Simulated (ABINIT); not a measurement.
Two runs on AlN (P6_3mc).

The database entry behind the starting cell differs from later determinations by our own check (inner coordinate u about 0.002 short), so it need not match the best structure at ambient conditions.

```
Al N
1.0
     3.11300    0.00000    0.00000
    -1.55650    2.69594    0.00000
     0.00000    0.00000    4.98100
Al N
2 2
Direct
  0.33333 0.66667 0.00000
  0.66667 0.33333 0.50000
  0.33333 0.66667 0.38000
  0.66667 0.33333 0.88000
```

The cell and positions come from the Crystallography Open Database and are kept as given unless a step says otherwise.

The first (ABINIT, G0W0 on LDA, norm-conserving files, 3×3×2 mesh, 58 bands, screening to 130.6 eV, Godby-Needs plasmon pole) moved the gap on the mesh from 4.26 eV to 5.60 eV.

Q: What gap does the second give (ABINIT, evGW0 on LDA, norm-conserving files, 3×3×2 mesh, 58 bands, screening to 130.6 eV, Godby-Needs plasmon pole, carried to self-consistency)?

5.82 eV, that is +0.23 eV from the first. Updating the levels in G widens the gap a little.

The 3×3×2 mesh is coarse for this cell, which bears on the long-range parts of exchange and screening.

Measured cost of this study's runs, whether or not they are used above (ABINIT, LDA, AlN, 4 atoms, cutoff 36 Ha), all on 4 MPI ranks of Arm Neoverse V1, shared host:

| run | k-mesh | bands | screening cutoff | frequencies | runs | wall time |
| --- | --- | --- | --- | --- | --- | --- |
| SCF | 6×6×4 | – | – | – | 1 | 8.2 s |
| states at fixed density | 3×3×2 | 62 | – | – | 1 | 9.4 s |
| screening | 3×3×2 | 58 | 4.8 Ha | plasmon pole | 1 | 4.5 s |
| G0W0 self-energy | 3×3×2 | 58 | 4.8 Ha | plasmon pole | 1 | 2.7 s |
| evGW0 self-energy, one cycle | 3×3×2 | 58 | 4.8 Ha | plasmon pole | 3 | 21 s each |

Each time is that of one step. Some steps read the files of earlier runs, which need not all be listed here.

[Paths, hosts, dates, memory and timing lines, banners, echoed tables and standing remarks are left out of the program output.]

[Logs are printed without paths, hosts, clocks, repeated set-up lines and the standing remarks that a program may print on its own settings, such as how far it seeks lower states.]

[Runs of the session that timed out or met a known fault of the program may be left out.]

[Hosts, paths, dates, database ids (printed as entryN), source tags and the programs' standing remarks are cut or masked in the printed files.]

[G0W0 gaps are taken among the corrected bands and points alone; a level outside them can change the order at an edge.]

[Where the unnamed code stands beside ABINIT at settings called matched, ABINIT's density can come from a denser mesh and the files from another edition; pairs whose starting gaps differed by over 0.03 eV were left out, so agreement reads better than it is.]
